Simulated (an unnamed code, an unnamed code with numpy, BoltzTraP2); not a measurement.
# Carriers in TlCl, part 2 of 2

Wanted: the gap, valleys, effective masses and constant-relaxation-time transport of TlCl.

unnamed code; DFT LDA, scalar-relativistic, plane waves, PAW.

So far, gap on the ground-state mesh (eV): step 2 (a first look on a coarse mesh) 2.17; step 3 (relaxing cell and atoms, k-mesh 8×8×8, smearing width 0.02 eV) 1.73. The relaxed cell has a = 6.197 Å (conventional setting).

### Step 7. Effective masses

Central differences along 13 directions give the curvature at each extremum. Two step lengths are used, which the caption names.

File input.yaml:

```yaml
crystal:
  lattice:
    - [0.0, 3.0984315778, 3.0984315778]
    - [3.0984315778, 0.0, 3.0984315778]
    - [3.0984315778, 3.0984315778, 0.0]
  atoms:
    - { symbol: Tl, position: [0.0, 0.0, 0.0] }
    - { symbol: Cl, position: [0.5, 0.5, 0.5] }
kpoints:
  mp_grid: { grid: [8, 8, 8] }
hamiltonian:
  xc: lda
scf:
  occupations: { method: gaussian, width: 0.01 }
  n_extra_bands: 8
output:
  eigenvalues: true
  eigenstates:
    kpoints:
      - [0.0, 0.0, -0.5]
      - [0.0, 0.003945046, -0.496054954]
      - [0.003945046, 0.0, -0.496054954]
      - [0.003945046, 0.003945046, -0.5]
      - [0.002789569, 0.002789569, -0.494420863]
      - [-0.002789569, 0.002789569, -0.5]
      - [0.002789569, 0.005579137, -0.497210431]
      - [-0.002789569, 0.0, -0.497210431]
      [... 98 more points cut here ...]
checkpoint:
  read: start.run
  write: ck
  compress: false
  write_wavefunctions: false
  write_every: 100000
```

Run with:

```console
$ dft run input.yaml --threads 2 --pin off --max-ram 5120MiB --backend cpu --events-out ev --progress --plain --runs-dir out
```

Numbers of over 12 decimals in the logs are rounded to 6 here.

What it wrote:

```text
[...]
Crystal: 2 atoms, lattice volume = 59.492 Å³
Basis set: ecut = 420 eV, 1211 PW (Γ)
Bands: 18, of which v1, the nominal top of the filled ones, is band 10 counted from 1 (9 counted from 0)
Symmetry: 48 space group operations
[...]
k-points: 29 of 512
[...]
SCF iter   3: F=-12192.404503 eV  HF=-12192.404503 eV  |F-HF|=4.91e-11  |Δ(HF+E_count)|=  8.55e-11  Δρ=3.85e-7  dr2=5.22e-11  ethr=1.14e-12  ⟨swp⟩=1.0  Hψ=1410  notcnv=0
SCF 1 converged in 3 iterations: F = -12192.404503 eV  dr2 = 5.22e-11
[...]
SCF converged after 3 iterations
Free energy (F): -12192.404503 eV
[...]
Internal energy: -12192.404503 eV  (E = F + TS)
E sigma→0 (E₀):  -12192.404503 eV
Fermi energy:    5.783608 eV
[...]
--- Band table (eV; the first three rows and the last of 29) ---
  k-point 0: bands = [... 6 lower, 0.4608, 2.4622, 2.4622, 2.4622, 11.9017, 11.9017, 11.9017, 13.3331, ... 4 higher]
  k-point 1: bands = [... 6 lower, 0.1372, 2.4970, 2.4970, 2.8673, 10.5068, 11.2364, 11.2364, 13.2145, ... 4 higher]
  k-point 2: bands = [... 6 lower, -0.4081, 2.5850, 2.5850, 3.6576, 8.7069, 10.2292, 10.2292, 13.1639, ... 4 higher]
  k-point 28: bands = [... 6 lower, 0.1174, 1.3963, 1.3963, 3.7256, 8.9452, 9.6891, 9.6891, 14.4535, ... 4 higher]
```

Run time: 2.4 s. Hardware: 2 threads of Arm Neoverse V1, shared host; peak memory 0.3 GiB; 4.5 s of CPU time.

This step gave:

- gap: 1.725 eV
- least direct gap at the extrema: 1.725 eV

Principal masses from central differences at 0.008 and 0.03 1/Å; none where several bands meet, where no mass tensor could be fitted or where the gap at the point is too small for a parabola. Band extrema:

```csv
band,point,k1,k2,k3,valleys in the zone,degeneracy,E - E_VBM (eV),direct gap there (eV),m1 (m_e),m2 (m_e),m3 (m_e),DOS mass of one valley (m_e),conductivity mass (m_e),non-parabolicity (1/eV)
conduction,L,0,0,-0.5,4,1,1.725,1.725,0.227,0.334,0.334,0.294,0.289,-
valence,L,0,0,-0.5,4,1,0,1.725,0.301,0.372,0.372,0.346,0.345,-
```

Cartesian directions of the cell. Directional masses, by row:

```csv
band,point,branch from the edge,offset from the edge (eV),m along 100 (m_e),m along 010 (m_e),m along 001 (m_e),m along 110 (m_e),m along 101 (m_e),m along 011 (m_e),m along 111 (m_e)
conduction,L,1,0,0.289,0.289,0.289,0.254,0.334,0.334,0.317
valence,L,1,0,0.345,0.345,0.345,0.321,0.372,0.372,0.362
```

The band alignment (eV, zero at the valence-band maximum):

```csv
,energy (eV)
conduction L,1.73
valence L,0.00
```

The refined gap is 1.725 eV, within a few meV of the value on the ground-state mesh. Spin–orbit coupling is left out, and with these heavy atoms it can move the edges and change the masses.

### Step 8. Transport from the interpolated bands

The bands are interpolated by star functions and summed on a fine mesh. With rigid bands and one relaxation time τ, the Seebeck coefficient is free of τ and the conductivities scale with it.

This step: DFT LDA, scalar-relativistic, plane waves, PAW (unnamed code with numpy post-processing).

Numbers from this step:

- hole density-of-states mass at 300 K: 0.912 m_e, all valleys
- electron density-of-states mass at 300 K: 0.758 m_e, all valleys; rough where light
- gap used: 1.725 eV

Rigid bands, constant relaxation time; rows that the mesh does not resolve are left out; x, y and z agree. Transport, by row, the first 40 of 48 rows:

```csv
T (K),"doping (cm^-3, + holes)",mu - E_VBM (eV),S x (uV/K),sigma/tau x (1/(Ω m s)),kappa_e/tau x (W/(m K s)),S² sigma/tau x (W/(m K² s)),"R_H, B along z (cm³/C)",Lorenz number (1e-8 V²/K²),conductivity mass (m_e),minority/majority carriers,mean S with tau ~ 1/DOS (uV/K)
300,-1.00e21,2.131,-26.7,6.89e19,4.99e14,4.90e10,-0.0059,2.41,0.409,3.50e-38,-9.9
300,-3.00e20,1.922,-53.2,2.42e19,1.68e14,6.83e10,-0.0203,2.32,0.35,3.70e-34,-29.3
300,-1.00e20,1.819,-100.2,8.65e18,5.58e13,8.69e10,-0.0614,2.15,0.326,6.00e-32,-66.3
300,-3.00e19,1.756,-177.8,2.70e18,1.59e13,8.53e10,-0.204,1.97,0.313,2.30e-30,-134.9
300,-1.00e19,1.718,-263.4,9.11e17,5.16e12,6.32e10,-0.614,1.89,0.309,3.10e-29,-216.1
300,-3.00e18,1.683,-363.7,2.75e17,1.53e12,3.63e10,-2.05,1.86,0.308,3.90e-28,-314.5
300,-1.00e18,1.653,-457.4,9.17e16,5.08e11,1.92e10,-6.14,1.85,0.307,3.70e-27,-407.6
300,-1.00e17,1.593,-655.3,9.17e15,5.07e10,3.94e9,-61.4,1.84,0.307,3.70e-25,-605.3
300,1.00e17,0.1392,678.6,7.45e15,4.10e10,3.43e9,62.2,1.83,0.378,3.70e-25,627.3
300,1.00e18,0.0793,480.5,7.45e16,4.10e11,1.72e10,6.22,1.84,0.378,3.70e-27,429.4
300,3.00e18,0.0501,386.6,2.23e17,1.23e12,3.33e10,2.07,1.84,0.379,4.00e-28,335.9
300,1.00e19,0.0162,285.6,7.40e17,4.15e12,6.03e10,0.621,1.87,0.381,3.20e-29,236.1
300,3.00e19,-0.0198,198.2,2.19e18,1.27e13,8.60e10,0.207,1.93,0.386,2.70e-30,151.7
300,1.00e20,-0.0754,116,6.98e18,4.38e13,9.41e10,0.0619,2.09,0.403,9.30e-32,75.5
300,3.00e20,-0.1604,64,1.91e19,1.30e14,7.81e10,0.0203,2.28,0.443,1.20e-33,31.7
300,1.00e21,-0.322,34.1,5.22e19,3.77e14,6.05e10,0.00568,2.41,0.54,6.70e-37,7.6
600,-1.00e21,2.123,-53.2,6.81e19,9.55e14,1.93e11,-0.00589,2.34,0.414,9.90e-20,-21.3
600,-3.00e20,1.909,-101.4,2.35e19,3.02e14,2.42e11,-0.0203,2.14,0.359,2.00e-17,-61.2
600,-1.00e20,1.795,-170.2,8.32e18,9.87e13,2.41e11,-0.0613,1.98,0.339,5.60e-16,-123.5
600,-3.00e19,1.71,-262.6,2.56e18,2.90e13,1.77e11,-0.205,1.89,0.33,9.70e-15,-211.9
600,-1.00e19,1.646,-353.8,8.60e17,9.58e12,1.08e11,-0.614,1.86,0.328,1.00e-13,-301.5
600,-3.00e18,1.581,-456.2,2.59e17,2.86e12,5.39e10,-2.05,1.84,0.327,1.20e-12,-403.4
600,-1.00e18,1.524,-550.5,8.64e16,9.53e11,2.62e10,-6.14,1.84,0.326,1.10e-11,-497.5
600,-1.00e17,1.405,-748.8,8.64e15,9.53e10,4.84e9,-61.4,1.84,0.326,1.10e-9,-695.7
600,1.00e17,0.3364,774.4,6.80e15,7.54e10,4.07e9,62,1.85,0.415,1.10e-9,715.9
600,1.00e18,0.2171,576.1,6.79e16,7.54e11,2.25e10,6.2,1.85,0.415,1.10e-11,517.7
600,3.00e18,0.1598,481.7,2.04e17,2.26e12,4.72e10,2.07,1.85,0.415,1.20e-12,423.4
600,1.00e19,0.0958,379,6.76e17,7.56e12,9.72e10,0.62,1.86,0.417,1.00e-13,320.9
600,3.00e19,0.0341,287.2,2.01e18,2.28e13,1.66e11,0.206,1.89,0.42,1.00e-14,229.8
600,1.00e20,-0.0446,192.9,6.50e18,7.67e13,2.42e11,0.0617,1.97,0.433,6.70e-16,137.4
600,3.00e20,-0.1425,120.9,1.81e19,2.31e14,2.65e11,0.0202,2.12,0.466,3.40e-17,68.5
600,1.00e21,-0.3092,69.7,5.09e19,7.23e14,2.47e11,0.00562,2.37,0.554,4.00e-19,18.9
900,-1.00e21,2.109,-79.2,6.68e19,1.36e15,4.19e11,-0.00587,2.26,0.422,2.10e-13,-34.7
900,-3.00e20,1.887,-141.5,2.27e19,4.18e14,4.55e11,-0.0202,2.05,0.372,1.20e-11,-91.4
900,-1.00e20,1.755,-219.6,7.94e18,1.38e14,3.83e11,-0.0612,1.93,0.355,2.00e-10,-165.8
900,-3.00e19,1.644,-316.7,2.43e18,4.09e13,2.44e11,-0.204,1.87,0.348,2.80e-9,-260.9
900,-1.00e19,1.553,-409.3,8.15e17,1.36e13,1.37e11,-0.614,1.85,0.346,2.70e-8,-352.9
900,-3.00e18,1.458,-512.4,2.45e17,4.07e12,6.43e10,-2.05,1.85,0.345,3.10e-7,-455.7
900,-1.00e18,1.372,-606.8,8.17e16,1.36e12,3.01e10,-6.14,1.85,0.345,2.80e-6,-550.1
900,-1.00e17,1.193,-804.7,8.18e15,1.44e11,5.29e9,-61.3,1.96,0.345,2.80e-4,-748
```

Mean of the diagonal. Seebeck coefficient against p-type doping:

```csv
p-type doping (cm^-3),300 K (μV/K),600 K (μV/K),900 K (μV/K)
1.0e17,679,774,835
1.0e18,480,576,638
3.0e18,387,482,543
1.0e19,286,379,440
3.0e19,198,287,347
1.0e20,116,193,249
3.0e20,64,121,170
1.0e21,34.1,69.7,106
```

Density of states against energy, zero at the valence-band maximum; read off at these points:

```csv
energy (eV),density of states (states/eV/cell)
-1.4,1.14
-1.2,1.72
-1.0,1.57
-0.8,1.37
-0.6,1.19
-0.4,0.476
-0.2,0.204
0.0,0.009
0.2,0
0.4,0
0.6,0
0.8,0
1.0,0
1.2,0
1.4,0
1.6,0
1.8,0.075
2.0,0.194
2.2,0.318
2.4,0.423
2.6,0.662
2.8,1.00
3.0,0.955
3.2,0.988
```

Settings: bands on 18×18×18 points, 1247 star functions (5 a point), sums on 108×108×108; no shift of the gap.

The thermal density-of-states mass of electrons, 0.76 mₑ, agrees with 0.74 mₑ from the curvature and the valley count.

### Step 9. The same bands in BoltzTraP2

BoltzTraP2 reads the same dense bands, as an independent check.

This step: DFT LDA, scalar-relativistic, plane waves, PAW; rigid bands, constant relaxation time (BoltzTraP2 26.3.1).

Run with:

```console
$ btp2 -vv -n 2 interpolate -m 10 -e -0.1 -E 0.1 boltztrap.boltztrap
$ btp2 -vv -n 2 integrate interpolation.bt2 200:900:200
```

What it wrote:

```text
[... loader messages cut ...]
INFO    │ successfully loaded a VASP calculation
INFO    │ Fermi energy: 0.212544
INFO    │ Number of independent second-order linear response tensors: 1
INFO    │ Nvalence (before BANDANA) = 20.0
INFO    │ BANDANA output
INFO    │ 9 0.069267 0.180841 True
INFO    │ 10 0.244246 0.437378 True
INFO    │ Nvalence (after BANDANA chops off low and high lying bands) = 2.0
INFO    │ there are 195 irreducible k points in the input
INFO    │ 1950 irreducible k points have been requested
INFO    │ 48 unique rotations
INFO    │ 93600 total k points in the sphere
INFO    │ 2266 irreducible k points have been generated
INFO    │ the interpolation took 0.743 s
INFO    │ about to save the results to <dir>
INFO    │ saving the results took 0.11 s
INFO    │ successfully loaded a BT2 calculation
INFO    │ Fermi energy: 0.212544
INFO    │ sucessfully loaded interpolation.bt2
INFO    │ rebuilding the bands took 0.608 s
INFO    │ computing the DOS took 0.258 s
INFO    │ smoothing the DOS took 0.00102 s
INFO    │ Temperatures: [200. 400. 600. 800.]
INFO    │ Fermi level from DFT: 0.212544
INFO    │ Refined Fermi level: 0.212598
INFO    │ Intrinsic chemical potential for each T: [0.21259776 0.21259776 0.21259776 0.21259776]
INFO    │ Chemical potentials: [0.09245113 0.09276773 0.09308432 ... 0.41347532 0.41379191 0.4141085 ]
INFO    │ computing the FD moments took 0.583 s
INFO    │ trace output file: interpolation.trace
INFO    │ conductivity/seebeck output file: interpolation.condtens
INFO    │ Hall coefficient output file: interpolation.halltens
INFO    │ JSON output file: interpolation.btj
```

It took 6.4 s on 2 threads; peak memory 0.39 GiB.

Resolved: 1.6 or more steps of the interpolation mesh to the thermal or Fermi wavevector, and some 400 points in the thermal shell; interpolated between the rows of .condtens and .halltens to the stated doping; x, y and z agree. Transport, by row, the first 40 of 48 rows:

```csv
T (K),"doping (cm^-3, + holes)",mu - E_VBM (eV),S x (uV/K),sigma/tau x (1/(Ω m s)),kappa_e/tau x (W/(m K s)),"R_H xyz, B along z (cm³/C)",resolved by the mesh
200,-1.00e21,2.132,-12.9,7.06e19,3.26e14,-0.0058,yes
200,-3.00e20,1.925,-37.5,2.40e19,1.19e14,-0.0206,no
200,-1.00e20,1.824,-71.3,8.65e18,3.92e13,-0.0619,no
200,-3.00e19,1.765,-131,2.77e18,1.11e13,-0.202,no
200,-1.00e19,1.735,-212,9.74e17,3.51e12,-0.587,no
200,-1.00e18,1.69,-405.6,9.94e16,3.35e11,-5.79,no
200,1.00e18,0.0407,428.6,7.84e16,2.87e11,6.09,no
200,1.00e19,-0.0034,236.2,7.77e17,2.95e12,0.609,no
200,3.00e19,-0.0317,154.3,2.29e18,9.04e12,0.203,no
200,1.00e20,-0.0806,80.2,7.22e18,3.12e13,0.0611,no
200,3.00e20,-0.1633,45.3,1.93e19,9.07e13,0.0203,no
200,1.00e21,-0.3241,20.5,5.28e19,2.51e14,0.00567,yes
400,-1.00e21,2.129,-35.6,6.88e19,6.56e14,-0.00589,yes
400,-3.00e20,1.919,-69.9,2.40e19,2.16e14,-0.0203,yes
400,-1.00e20,1.813,-127.4,8.52e18,7.09e13,-0.0615,no
400,-3.00e19,1.744,-210.8,2.66e18,2.06e13,-0.204,yes
400,-1.00e19,1.697,-298.9,9.02e17,6.74e12,-0.608,yes
400,-1.00e18,1.614,-494.4,9.11e16,6.65e11,-6.05,yes
400,1.00e18,0.1212,519.8,7.31e16,5.27e11,6.13,yes
400,1.00e19,0.0389,323.6,7.27e17,5.31e12,0.614,yes
400,3.00e19,-0.0053,233.7,2.15e18,1.61e13,0.205,yes
400,1.00e20,-0.0675,144.8,6.86e18,5.52e13,0.0616,no
400,3.00e20,-0.1557,83.8,1.88e19,1.66e14,0.0203,yes
400,1.00e21,-0.3187,45.7,5.19e19,4.96e14,0.00567,yes
600,-1.00e21,2.123,-53.3,6.81e19,9.54e14,-0.00589,yes
600,-3.00e20,1.909,-101.3,2.35e19,3.02e14,-0.0203,yes
600,-1.00e20,1.795,-170.4,8.31e18,9.88e13,-0.0613,yes
600,-3.00e19,1.71,-262.4,2.56e18,2.91e13,-0.204,yes
600,-1.00e19,1.647,-353.3,8.63e17,9.63e12,-0.612,yes
600,-1.00e18,1.524,-549.9,8.67e16,9.58e11,-6.12,yes
600,1.00e18,0.2168,575.9,6.84e16,7.51e11,6.16,yes
600,1.00e19,0.0955,378.8,6.81e17,7.54e12,0.616,yes
600,3.00e19,0.0339,287,2.02e18,2.27e13,0.205,yes
600,1.00e20,-0.0446,192.6,6.52e18,7.67e13,0.0615,yes
600,3.00e20,-0.1424,120.7,1.81e19,2.31e14,0.0202,yes
600,1.00e21,-0.3092,69.8,5.09e19,7.23e14,0.00563,yes
800,-1.00e21,2.115,-70.7,6.73e19,1.23e15,-0.00588,yes
800,-3.00e20,1.895,-129,2.30e19,3.81e14,-0.0203,yes
800,-1.00e20,1.77,-204.8,8.07e18,1.25e14,-0.0612,yes
800,-3.00e19,1.668,-300.5,2.47e18,3.71e13,-0.204,yes
```

Where its mesh resolves the carriers it lies within 1 µV/K of the own sums, in the mean over directions.

### Step 10. Results

```
gap                                                      : 1.725 eV, direct
valence-band maximum                                     : L
conduction-band minimum                                  : L
electron masses (mₑ)                                     : 0.227, 0.334, 0.334
electron valleys                                         : 4
hole masses (mₑ)                                         : 0.301, 0.372, 0.372
hole valleys                                             : 4
Seebeck coefficient at 300 K, n-type 1e19 cm⁻³ (x, y, z) : -263, -263, -263 µV/K
Seebeck coefficient at 300 K, p-type 1e19 cm⁻³ (x, y, z) : 286, 286, 286 µV/K
```

TlCl has a direct gap of 1.73 eV at this level, from L to L, with conductivity masses of 0.29 mₑ (from the curvature) for electrons and 0.34 mₑ for holes. At 1e20 cm⁻³ and 300 K the power factor over τ is about equal for electrons and holes. BoltzTraP2 and the finer own interpolation differ by 0 µV/K in the median over 12 shared points, 1 at most. Between 1e17 and 1e18 cm⁻³ the Seebeck coefficient of holes falls by 198 µV/K, the (k/e) ln 10 = 198 µV/K a decade of a non-degenerate gas. The Lorenz number goes from 1.83 there (1.86 for one parabolic band at constant τ) to 2.41 at 1e21 cm⁻³, near the degenerate limit of 2.44, in 1e-8 V²/K². Semilocal functionals usually give gaps that are too small, and light masses that are too light along with them. Spin–orbit coupling is left out, which can shift and split bands of the heavier elements.

[Launcher and loader lines and one remark on files are left out of these logs.]

[Logs are printed without paths, hosts, clocks, repeated set-up lines and the standing remarks that a program may print on its own settings, such as how far it seeks lower states.]

[Hosts, paths, dates, database ids (printed as entryN), source tags and the programs' standing remarks are cut or masked in the printed files.]
